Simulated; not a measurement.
# Quasiparticle gap of SnSe2 (layers cut from the bulk crystal)

How far does one-shot GW move the PBE gap of SnSe2 (layers cut from the bulk crystal)?

Program: an electronic-structure code. Level of theory: PBE, then G0W0 on it, plane waves, PAW. Results are calculated unless marked as measured.

## 1. Set-up

The cell holds 9 atoms: 6 Se and 3 Sn. Cell: a = 3.811 Å, b = 3.811 Å, c = 57.900 Å, α = 90.0°, β = 90.0°, γ = 120.0°. It derives from SnSe2. Regions: layer 1, 3 atoms (2 Se and 1 Sn); layer 2, 3 atoms (2 Se and 1 Sn); layer 3, 3 atoms (2 Se and 1 Sn). Vacuum lies along c.

The start is a generated structure, not a measured one. In the band run's own cell and settings the largest force is 0.10 eV/Å. The Coulomb interaction is cut off across the vacuum.

## 2. Relaxing the structure

The structure is relaxed first.

This step: DFT, PBE-D3(BJ), plane waves, PAW; PAW set soft_1.

input.yaml

```yaml
crystal:
  lattice:
    - [3.811, 0.0, 0.0]
    - [-1.9055, 3.3004228138, 0.0]
    - [0.0, 0.0, 57.9]
  atoms:
    - { symbol: Se, position: [0.33333333, 0.66666667, 0.3676361999] }
    - { symbol: Sn, position: [0.0, 0.0, 0.394024179] }
    - { symbol: Se, position: [0.66666667, 0.33333333, 0.4204121582] }
    - { symbol: Se, position: [0.33333333, 0.66666667, 0.4736120208] }
    - { symbol: Sn, position: [0.0, 0.0, 0.5] }
    - { symbol: Se, position: [0.66666667, 0.33333333, 0.5263879792] }
    - { symbol: Se, position: [0.33333333, 0.66666667, 0.5795878418] }
    - { symbol: Sn, position: [0.0, 0.0, 0.605975821] }
    - { symbol: Se, position: [0.66666667, 0.33333333, 0.6323638001] }
  periodic: [true, true, false]
kpoints:
  mp_grid: { grid: [6, 6, 1] }
hamiltonian:
  xc: pbe
  dispersion: d3bj
  pseudopotentials: { kind: paw, paw: { folder: soft_1 } }
scf:
  occupations: { method: fermi_dirac, width: 0.02 }
relax:
  f_tol: 0.01
  max_steps: 100
  cell: {}
```

Started as:

```sh
dft run input.yaml --threads 2 --pin off --max-ram 92160MiB --backend cuda --events-out ev --progress --plain --runs-dir out --devices 1 --max-vram 13GiB
```

Numbers of over 12 decimals in the logs are rounded to 6 here.

The log of the run:

```text
GPUs: using 1 of 1 available (devices: 1).
Engine: dft, x86_64-unknown-linux-gnu
Pseudopotentials: kind: paw
Pseudopotential: Se, paw, valence charge 16, recommended cutoff 420 eV (normal), soft_1/Se.paw
Pseudopotential: Sn, paw, valence charge 14, recommended cutoff 420 eV (normal), soft_1/Sn.paw
Functional definition: PBE
  parameter kappa = 0.804
  parameter beta = 0.066725
  exchange = pbe_x(kappa = kappa, mu = beta*pi^2/3)
  correlation = pbe_c(beta = beta)
device memory: the entry about to start is reckoned to put 4.3 GiB on a device that reports 64.2 GiB free (of which the cap on the GPU budget leaves the run 13.0 GiB)
GPU FFT provider: cuFFT
GPU libraries: cuBLAS 13.8.2, cuFFT 12.4.0, cuSOLVER 12.3.4
Crystal: 9 atoms, lattice volume = 728.261 Å³
Basis set: ecut = 420 eV, 14245 PW (Γ), exchange–correlation on 54×54×800 points (8 copies of the dense FFT grid, shifted against one another)
Bands: 83, of which v1, the nominal top of the filled ones, is band 69 counted from 1 (68 counted from 0)
Symmetry: 12 space group operations
Space group: P-3m1 (ITA 164), of the structure as read, at distance tolerance 9.0e-5 Å
k-points: 7 of 36
Non-local potential: Se, projectors of the file, l = 0: 2, l = 1: 2, l = 2: 3, l = 3: 1
Non-local potential: Sn, projectors of the file, l = 0: 2, l = 1: 2, l = 2: 2, l = 3: 1
PAW form: soft (Blöchl's): semilocal exchange-correlation on the pseudo side does not see the compensation charge
PAW one-centre angular grid: Se, 590 points (default); XC on 64 Gauss nodes
PAW one-centre angular grid: Sn, 590 points (default); XC on 64 Gauss nodes
Initial density: superposition of atomic densities (neutral atoms: chi_scale 0, normalization atom)
Initial wavefunctions: pseudopotential atomic-orbital guess
GPU buffer pool allocated for 291600 grid points (all kernels)
GPU transforms: local potential and band sums: pruned to the plane-wave sphere, on 25×25×400
Functional: x = pbe(κ = 0.804, μ = 0.219515), c = pbe(β = 0.066725)
iter 1 solved again at ethr=2.24e-3 eV; its pass at ethr=3.10e-3 eV (dr2=3.09e0 eV) is discarded
SCF iter   1: F=—  HF=-50893.885064 eV  |F-HF|=—  |Δ(HF+E_count)|=         —  Δρ=1.74e-2  dr2=3.12e0  ethr=2.24e-3  ⟨swp⟩=2.4  Hψ=3759  notcnv=0
preconditioner: auto → Resta (q_TF=auto, 2.068 Å⁻¹)  ε∞=1.6  [insulator: Δε(μ)=1.212 eV  Ē_g=15.737 eV  σ=0.020 eV  W_gap=1.00  n_scr=128 (ndim 8)  ℏωp=12.2 eV  f_vac=0.675  D(μ)=0.00/eV (n_scr^D=0)  ε∞_Penn≈1.6  vacuum switching on, ρ_ref=1.8e-2 e/Å³]
SCF iter   2: F=—  HF=-50893.072305 eV  |F-HF|=—  |Δ(HF+E_count)|=   8.13e-1  Δρ=7.54e-3  dr2=3.70e-1  ethr=2.24e-3  ⟨swp⟩=4.0  Hψ=1075  notcnv=0
SCF iter   3: F=—  HF=-50893.037354 eV  |F-HF|=—  |Δ(HF+E_count)|=   3.50e-2  Δρ=3.71e-3  dr2=7.73e-2  ethr=2.68e-4  ⟨swp⟩=4.0  Hψ=1031  notcnv=0  defer=57
SCF iter   4: F=—  HF=-50893.037560 eV  |F-HF|=—  |Δ(HF+E_count)|=   2.05e-4  Δρ=7.82e-4  dr2=6.36e-3  ethr=5.60e-5  ⟨swp⟩=3.3  Hψ=903  notcnv=0  defer=57
SCF iter   5: F=—  HF=-50893.039503 eV  |F-HF|=—  |Δ(HF+E_count)|=   1.94e-3  Δρ=4.09e-4  dr2=1.61e-2  ethr=4.61e-6  ⟨swp⟩=3.0  Hψ=964  notcnv=0  defer=57
SCF iter   6: F=—  HF=-50893.038098 eV  |F-HF|=—  |Δ(HF+E_count)|=   1.40e-3  Δρ=1.63e-4  dr2=1.13e-3  ethr=4.61e-6  ⟨swp⟩=2.6  Hψ=662  notcnv=0  defer=57
SCF iter   7: F=—  HF=-50893.037831 eV  |F-HF|=—  |Δ(HF+E_count)|=   2.67e-4  Δρ=4.57e-5  dr2=3.55e-5  ethr=8.19e-7  ⟨swp⟩=2.3  Hψ=641  notcnv=0  defer=57
SCF iter   8: F=—  HF=-50893.038170 eV  |F-HF|=—  |Δ(HF+E_count)|=   3.39e-4  Δρ=1.90e-5  dr2=3.71e-6  ethr=2.57e-8  ⟨swp⟩=2.9  Hψ=996  notcnv=0  defer=57
SCF iter   9: F=—  HF=-50893.038171 eV  |F-HF|=—  |Δ(HF+E_count)|=   1.43e-6  Δρ=1.08e-5  dr2=4.08e-6  ethr=2.69e-9  ⟨swp⟩=3.4  Hψ=1018  notcnv=0  defer=57
SCF iter  10: F=—  HF=-50893.038170 eV  |F-HF|=—  |Δ(HF+E_count)|=   7.83e-7  Δρ=5.74e-6  dr2=2.47e-7  ethr=2.69e-9  ⟨swp⟩=2.9  Hψ=720  notcnv=0  defer=57
SCF iter  11: F=-50893.038170 eV  HF=-50893.038170 eV  |F-HF|=1.69e-8  |Δ(HF+E_count)|=   1.11e-7  Δρ=1.42e-6  dr2=1.85e-8  ethr=7.25e-11  ⟨swp⟩=6.9  Hψ=2499  notcnv=0
SCF 1 converged in 11 iterations: F = -50893.038170 eV  dr2 = 1.85e-8
  greatest PAW one-centre occupation: 1.000 electrons in one spin orbital (limit 2), on the Se atom at site 5 (counted from 0), in its partial waves of l = 2
relax step   1: F+E_penalty+E_count = -50893.03817017 eV  Δ(F+E_penalty+E_count) = +0.000e0 eV  max|allowed force component| = 8.069e-1 eV/Å  Δτ_max = 0.0000 Å  P = +5.176 N/m  Ω = 728.261 Å³  fix = [c, alpha, beta]  reactions: c +0.000 N/m  (11 SCF iters, dr2 threshold 1.00e-7 eV, accepted)
[...]
relax step   2: F+E_penalty+E_count = -50892.91794119 eV  Δ(F+E_penalty+E_count) = +1.202e-1 eV  max|allowed force component| = 9.327e-1 eV/Å  Δτ_max = 0.1943 Å  P = -2.203 N/m  Ω = 730.396 Å³  energy of the carried Pulay correction = -4.851e-5 eV  fix = [c, alpha, beta]  (8 SCF iters, dr2 threshold 9.00e-7 eV, rejected (line search))
[...]
relax step   3: F+E_penalty+E_count = -50893.22173963 eV  Δ(F+E_penalty+E_count) = -1.836e-1 eV  max|allowed force component| = 4.909e-2 eV/Å  Δτ_max = 0.0926 Å  P = -0.234 N/m  Ω = 737.224 Å³  energy of the carried Pulay correction = -2.027e-4 eV  fix = [c, alpha, beta]  reactions: c -0.000 N/m  (13 SCF iters, accepted)
[...]
relax step   4: F+E_penalty+E_count = -50893.22675084 eV  Δ(F+E_penalty+E_count) = -5.011e-3 eV  max|allowed force component| = 1.920e-2 eV/Å  Δτ_max = 0.0954 Å  P = +0.216 N/m  Ω = 737.010 Å³  energy of the carried Pulay correction = -1.979e-4 eV  fix = [c, alpha, beta]  reactions: c +0.000 N/m  (7 SCF iters, dr2 threshold 1.51e-7 eV, accepted)
[...]
relax step   5: F+E_penalty+E_count = -50893.22733551 eV  Δ(F+E_penalty+E_count) = -5.847e-4 eV  max|allowed force component| = 3.174e-3 eV/Å  Δτ_max = 0.0337 Å  P = +0.102 N/m  Ω = 738.747 Å³  energy of the carried Pulay correction = -2.369e-4 eV  fix = [c, alpha, beta]  reactions: c +0.000 N/m  (7 SCF iters, dr2 threshold 2.30e-8 eV, accepted)
[...]
relax step   6: F+E_penalty+E_count = -50893.22735395 eV  Δ(F+E_penalty+E_count) = -1.844e-5 eV  max|allowed force component| = 1.359e-3 eV/Å  Δτ_max = 0.0022 Å  P = +0.012 N/m  Ω = 739.306 Å³  energy of the carried Pulay correction = -2.495e-4 eV  fix = [c, alpha, beta]  reactions: c +0.000 N/m  (6 SCF iters, dr2 threshold 4.04e-9 eV, accepted)
[...]
relax step   7: F+E_penalty+E_count = -50893.22759831 eV  Δ(F+E_penalty+E_count) = -2.444e-4 eV  max|allowed force component| = 1.333e-3 eV/Å  Δτ_max = 0.0000 Å  P = +0.011 N/m  Ω = 739.306 Å³  fix = [c, alpha, beta]  reactions: c +0.000 N/m  stress off target by 1.05e-2 N/m on what of the cell is left free  SCF on the basis re-selected at this cell (its energy is not comparable with the rows above)  (9 SCF iters)
basis re-selected at this cell: Δ(F+E_penalty+E_count) = -2.444e-4 eV, ΔP = -0.002 N/m vs the last step (what re-selecting the basis moved, of the pressure what is left beyond the Pulay correction that the steps carried, after the strain that the cell walked since its last selection, with what the two solves' SCF thresholds leave and, on support functions, any second-order correction that the steps lacked; it is no m [...]
SCF converged after 9 iterations
Free energy (F): -50893.227598 eV
Harris-Foulkes:  -50893.227598 eV  (|F-HF|=1.06e-9)
Internal energy: -50893.227598 eV  (E = F + TS)
E sigma→0 (E₀):  -50893.227598 eV
Fermi energy:    -5.579633 eV
--- Per-component energies (eV) ---
  E_band       = -4503.011970
  E_kinetic    = 1168.773219
  E_local      = -1180532.171549  (includes V_loc(G=0)·N_el)
  E_nonlocal   = -1690.788103
  E_hartree    = 589720.441151
  E_xc         = -886.073532
  E_vxc        = -780.641960  (∫ρ·V_xc dr)
  E_paw        = -25895.114937  (= ΣΔE_a)
  E_vpaw       = -2109.065822  (= ΣTr[D̂ρ^β])
  E_aug_tail   = -0.001398  (compensation charges beyond the density's cutoff)
  E_ewald      = 567224.633221
  E_disp       = -2.925670  (pairwise vdW)
  E_smearing   = -0.000000  (= −TS)
  E_closure    = 0.000000  (closes the sum)
  Σ components = -50893.227598   (vs F -50893.227598, Δ=0.00e0)
--- Forces (eV/Å), atoms counted from 1 ---
  atom   1  Se     0.00000000     0.00000000    -0.00071757
  atom   2  Sn     0.00000000    -0.00000000    -0.00024239
  atom   3  Se    -0.00000000    -0.00000000     0.00098643
  atom   4  Se     0.00000000     0.00000000    -0.00133342
  atom   5  Sn     0.00000000     0.00000000     0.00000000
  atom   6  Se     0.00000000    -0.00000000     0.00133342
  atom   7  Se     0.00000000     0.00000000    -0.00098643
  atom   8  Sn    -0.00000000     0.00000000     0.00024239
  atom   9  Se    -0.00000000    -0.00000000     0.00071757
  max |Σ_I F_I| component: 2.31e-18 eV/Å
--- 2D stress c σ (N/m, compression-positive) ---
        0.010508      -0.000000      -0.000000
       -0.000000       0.010508      -0.000000
       -0.000000      -0.000000       0.000000
  P = ½ c Tr σ = 0.0105 N/m
--- Band table (eV; the first three rows and the last of 7) ---
  k-point 0: bands = [... 65 lower, -6.1039, -6.1039, -6.0432, -6.0432, -4.8029, -4.1728, -3.6004, -2.9411, ... 10 higher]
  k-point 1: bands = [... 65 lower, -6.2122, -6.0410, -6.0063, -5.9293, -4.0181, -3.7987, -3.5934, -2.2540, ... 10 higher]
  k-point 2: bands = [... 65 lower, -6.4777, -6.3349, -6.2474, -6.0743, -4.9690, -4.6287, -4.4049, -1.9807, ... 10 higher]
  k-point 6: bands = [... 65 lower, -6.8671, -6.8671, -6.3423, -6.3423, -4.7629, -4.2442, -3.7311, -1.3033, ... 10 higher]
  the weakly bound empty levels are not read free of the cell's end (no_gap_told)
--- Relaxed structure (6 steps of the walk, 5 accepted, 1 SCFs on fresh bases) ---
  F+E_penalty+E_count = -50893.22759831 eV   max|allowed force component| = 1.333e-3 eV/Å   (the final SCF, on the basis selected at the relaxed cell)
  cell:  # Å, volume = 739.3061 Å³
    - [3.839791, 0.0, 0]
    - [-1.919895, 3.325356, 0]
    - [0, 0, 57.9]
  atoms:
    - { symbol: Se, position: [0.333333, 0.666667, 0.368980] }
    - { symbol: Sn, position: [4.819077553757736e-18, 0, 0.396498] }
    - { symbol: Se, position: [0.666667, 0.333333, 0.424020] }
    - { symbol: Se, position: [0.333333, 0.666667, 0.472510] }
    - { symbol: Sn, position: [0, 0, 0.500000] }
    - { symbol: Se, position: [0.666667, 0.333333, 0.527490] }
    - { symbol: Se, position: [0.333333, 0.666667, 0.575980] }
    - { symbol: Sn, position: [-4.819077553757736e-18, 0, 0.603502] }
    - { symbol: Se, position: [0.666667, 0.333333, 0.631020] }
```

Wall time 27 s (1 × NVIDIA H100 80GB HBM3 (shared by 6 runs) with 2 threads of AMD EPYC 7R13 (Zen 3), shared host); peak memory 1.1 GiB.

Step by step:

| step | energy less that of the first step (eV) | largest force component (eV/Å) | volume (Å³) |
| --- | --- | --- | --- |
| 1 | 0.0000 | 0.8069 | 728.26 |
| 2 | 0.1202 | 0.9327 | 730.40 |
| 3 | -0.1836 | 0.0491 | 737.22 |
| 4 | -0.1886 | 0.0192 | 737.01 |
| 5 | -0.1892 | 0.0032 | 738.75 |
| 6 | -0.1892 | 0.0014 | 739.31 |
| 7* | -0.1894 | 0.0013 | 739.31 |

Relaxation steps marked * repeat the geometry before them on a plane-wave basis chosen anew for their cell, so energy and pressure can jump there. Relaxation step 2 was tried and not accepted.

The run keeps the 12 symmetry operations that it works with, so distortions that break them were not tested.

| cell as run | before | after | change |
| --- | --- | --- | --- |
| a (Å) | 3.811 | 3.840 | +0.8 % |
| b (Å) | 3.811 | 3.840 | +0.8 % |

The atoms that moved most (Å, along periodic axes as changes of fractional coordinates times the final cell, across vacuum about the mean position):

| atom | dx | dy | dz | length |
| --- | --- | --- | --- | --- |
| Se7 | 0.000 | 0.000 | -0.209 | 0.209 |
| Se3 | 0.000 | 0.000 | 0.209 | 0.209 |
| Sn8 | 0.000 | 0.000 | -0.143 | 0.143 |
| Sn2 | 0.000 | 0.000 | 0.143 | 0.143 |
| Se9 | 0.000 | 0.000 | -0.078 | 0.078 |
| Se1 | 0.000 | 0.000 | 0.078 | 0.078 |
| Se4 | 0.000 | 0.000 | -0.064 | 0.064 |
| Se6 | 0.000 | 0.000 | 0.064 | 0.064 |

Final coordinates:

```cif
data_structure
_symmetry_space_group_name_H-M 'P 1'
_symmetry_Int_Tables_number 1
_cell_length_a 3.8398
_cell_length_b 3.8398
_cell_length_c 57.9000
_cell_angle_alpha 90.000
_cell_angle_beta 90.000
_cell_angle_gamma 120.000
_cell_volume 739.31
loop_
_atom_site_label
_atom_site_type_symbol
_atom_site_fract_x
_atom_site_fract_y
_atom_site_fract_z
_atom_site_occupancy
Se1 Se 0.33333 0.66667 0.36898 1
Sn2 Sn 0.00000 0.00000 0.39650 1
Se3 Se 0.66667 0.33333 0.42402 1
Se4 Se 0.33333 0.66667 0.47251 1
Sn5 Sn 0.00000 0.00000 0.50000 1
Se6 Se 0.66667 0.33333 0.52749 1
Se7 Se 0.33333 0.66667 0.57598 1
Sn8 Sn 0.00000 0.00000 0.60350 1
Se9 Se 0.66667 0.33333 0.63102 1
```

The program's warnings for this run: band table not solved further.

## 3. The PBE band structure

Levels along a band path and on the mesh show where this functional puts the band edges.

This step: DFT, PBE, plane waves, PAW; PAW set soft_1.

The cell differs from the one that the last finished run ended in (c 57.900 → 53.500 Å).

input.yaml

```yaml
crystal:
  lattice:
    - [3.8397906219, 0.0, 0.0]
    - [-1.9198953109, 3.3253562237, 0.0]
    - [0.0, 0.0, 53.5]
  atoms:
    - { symbol: Se, position: [0.3333333333, 0.6666666667, 0.3582045063] }
    - { symbol: Sn, position: [0.0, 0.0, 0.3879861572] }
    - { symbol: Se, position: [0.6666666667, 0.3333333333, 0.4177714918] }
    - { symbol: Se, position: [0.3333333333, 0.6666666667, 0.4702486974] }
    - { symbol: Sn, position: [0.0, 0.0, 0.5] }
    - { symbol: Se, position: [0.6666666667, 0.3333333333, 0.5297513026] }
    - { symbol: Se, position: [0.3333333333, 0.6666666667, 0.5822285082] }
    - { symbol: Sn, position: [0.0, 0.0, 0.6120138428] }
    - { symbol: Se, position: [0.6666666667, 0.3333333333, 0.6417954937] }
  periodic: [true, true, false]
kpoints:
  mp_grid: { grid: [6, 6, 1] }
  band_path:
    path:
      - [0, 0, 0]
      - [0.5, 0, 0]
      - [0.3333333333333, 0.3333333333333, 0]
      - [0, 0, 0]
    npoints: 10
hamiltonian:
  xc: pbe
  pseudopotentials: { kind: paw, paw: { folder: soft_1 } }
scf:
  occupations: { method: fermi_dirac, width: 0.02 }
  n_extra_bands: 7
output:
  eigenvalues: true
  forces: true
  stress: true
  write_density: true
  write_potential: true
  elf: true
  volumetric_format: npy
```

The log of the run:

```text
[...]
GPUs: using 1 of 1 available (devices: 1).
[...]
GPU FFT provider: cuFFT
GPU libraries: cuBLAS 13.8.2, cuFFT 12.4.0, cuSOLVER 12.3.4
Crystal: 9 atoms, lattice volume = 683.124 Å³
Basis set: ecut = 420 eV, 13319 PW (Γ), exchange–correlation on 54×54×720 points (8 copies of the dense FFT grid, shifted against one another)
Bands: 76, of which v1, the nominal top of the filled ones, is band 69 counted from 1 (68 counted from 0)
Symmetry: 12 space group operations
[...]
k-points: 7 of 36
[...]
GPU buffer pool allocated for 262440 grid points (all kernels)
[...]
SCF iter  10: F=-50890.301923 eV  HF=-50890.301923 eV  |F-HF|=4.71e-8  |Δ(HF+E_count)|=   2.77e-7  Δρ=2.22e-6  dr2=3.16e-8  ethr=7.25e-11  ⟨swp⟩=24.0  Hψ=5988  notcnv=0
SCF 1 converged in 10 iterations: F = -50890.301923 eV  dr2 = 3.16e-8
[...]
NSCF: frozen V_eff on 31 k-points
SCF converged after 10 iterations
Free energy (F): -50890.301923 eV
[...]
Internal energy: -50890.301923 eV  (E = F + TS)
E sigma→0 (E₀):  -50890.301923 eV
Fermi energy:    -5.579627 eV
[...]
--- Forces (eV/Å), atoms counted from 1 ---
  atom   1  Se     0.00000000    -0.00000000    -0.09718964
  atom   2  Sn     0.00000000     0.00000000    -0.06794163
  atom   3  Se    -0.00000000     0.00000000    -0.02535661
  atom   4  Se     0.00000000    -0.00000000     0.00693758
  atom   5  Sn     0.00000000     0.00000000     0.00000000
  atom   6  Se    -0.00000000     0.00000000    -0.00693758
  atom   7  Se     0.00000000    -0.00000000     0.02535661
  atom   8  Sn    -0.00000000     0.00000000     0.06794163
  atom   9  Se    -0.00000000     0.00000000     0.09718964
  max |Σ_I F_I| component: 2.78e-17 eV/Å
--- 2D stress c σ (N/m, compression-positive) ---
        3.820270      -0.000000       0.000000
       -0.000000       3.820270       0.000000
        0.000000       0.000000       0.000000
  P = ½ c Tr σ = 3.8203 N/m
--- Band table (eV; the first three rows and the last of 7) ---
  k-point 0: bands = [... 65 lower, -6.1039, -6.1039, -6.0432, -6.0432, -4.8029, -4.1728, -3.6004, -2.9411, ... 3 higher]
  k-point 1: bands = [... 65 lower, -6.2122, -6.0410, -6.0063, -5.9293, -4.0181, -3.7987, -3.5934, -2.2540, ... 3 higher]
  k-point 2: bands = [... 65 lower, -6.4776, -6.3349, -6.2474, -6.0742, -4.9690, -4.6287, -4.4049, -1.9807, ... 3 higher]
  k-point 6: bands = [... 65 lower, -6.8671, -6.8671, -6.3423, -6.3423, -4.7629, -4.2442, -3.7311, -1.3033, ... 3 higher]
```

The job ended after 12 s (1 × NVIDIA H100 80GB HBM3 (shared by 6 runs) with 2 threads; peak memory 1.3 GiB).

This step gave:

```yaml
filled_bands: 69
gap: 0.6444 eV
valence_top_at: k = (0.100, 0.100, 0.000)
conduction_bottom_at: M
least_direct_gap: 0.9275 eV
cell_height: 53.5 Å
thickness_between_outer_atoms: 15.17 Å
ionisation_potential_top_face: 5.888 eV
electron_affinity_top_face: 5.243 eV
```

Over mesh and path the gap is 0.644 eV, from k = (0.100, 0.100, 0.000) to k = (0.500, 0.000, 0.000). The least direct gap found is 0.927 eV, at k = (0.450, 0.000, 0.000).

The electronic bands at the labelled points (eV, zero at the top of the highest nominally filled band):

| point | band 66 | band 67 | band 68 | band 69 | band 70 | band 71 | band 72 | band 73 |
| --- | --- | --- | --- | --- | --- | --- | --- | --- |
| Γ | -0.22 | -0.22 | -0.16 | -0.16 | 1.08 | 1.71 | 2.29 | 2.95 |
| halfway | -0.45 | -0.24 | -0.22 | -0.10 | 1.35 | 1.71 | 2.00 | 3.83 |
| M | -0.80 | -0.73 | -0.48 | -0.29 | 0.64 | 0.70 | 1.08 | 3.75 |
| halfway | -1.05 | -0.87 | -0.61 | -0.43 | 1.34 | 1.47 | 1.55 | 4.50 |
| K | -0.98 | -0.98 | -0.45 | -0.45 | 1.12 | 1.64 | 2.16 | 4.58 |
| halfway | -1.00 | -0.75 | -0.28 | -0.13 | 1.95 | 2.01 | 2.02 | 4.46 |
| Γ | -0.22 | -0.22 | -0.16 | -0.16 | 1.08 | 1.71 | 2.29 | 2.95 |

Electrostatic potential energy in the ca plane at fractional y = 0.000, with atoms of Sn within 0.2 Å of it. With pseudopotentials it is smooth inside the atoms' cores, unlike the true potential.

Values in eV, 6 rows by 16 columns, each cell a mean:
```
  0   0   0   0   0   0  -1  -6 -23 -23  -5  -1  -1  -7 -23 -23
  0   0   0   0   0   0  -1  -4 -14 -13  -4  -1  -2  -5 -15 -13
  0   0   0   0   0   0  -3  -7  -4  -4  -7  -3  -3  -7  -4  -4
  0   0   0   0   0   0  -2  -6  -5  -5  -6  -2  -3  -6  -5  -5
  0   0   0   0   0   0  -1  -4 -20 -19  -4  -1  -1  -5 -21 -18
  0   0   0   0   0   0  -1  -6 -19 -20  -6  -1  -1  -8 -18 -21
```
Columns run along c (16.0 Å, from fractional 0.22 to 0.52 of the cell; values clipped at the 3rd and 97th percentile), rows up along a (3.8 Å). Atoms in or near the plane, at fractional coordinates: Sn at (0.39, 0.00), Sn at (0.50, 0.00).

ELF in the ca plane at fractional y = 0.000, with atoms of Sn within 0.2 Å of it. It is the smooth field of the valence electrons, not physical close to the nuclei.

Ten even steps from '0' (0.00) to '9' (0.73), each cell a mean:
```
00000000000000000000233100232100000013310013
00000000000000000012343322343210001234332233
00000000000000002356665333466652013566543345
00000000000000024789986423579984116898743347
00000000000000136899986312589995127999742247
00000000000000135899986322589995126999742247
00000000000000013578876433578873014788643346
00000000000000001234554333345431002345433334
00000000000000000001233101333100000123320023
00000000000000000000232000232100000012310013
```
Columns run along c (16.0 Å, from fractional 0.22 to 0.52 of the cell), rows up along a (3.8 Å). Atoms in or near the plane, at fractional coordinates: Sn at (0.39, 0.00), Sn at (0.50, 0.00).

(Part 1 of 2 ends here.)

[Paths, hosts, dates, memory and timing lines, banners, echoed tables and standing remarks are left out of the program output.]

[Logs are printed without paths, hosts, clocks, repeated set-up lines and the standing remarks that a program may print on its own settings, such as how far it seeks lower states.]

[Runs of the session that timed out or met a known fault of the program may be left out.]

[Cells called generated may have been cut or substituted from an entry of the Crystallography Open Database or the Materials Project.]

[Hosts, paths, dates, database ids (printed as entryN), source tags and the programs' standing remarks are cut or masked in the printed files.]
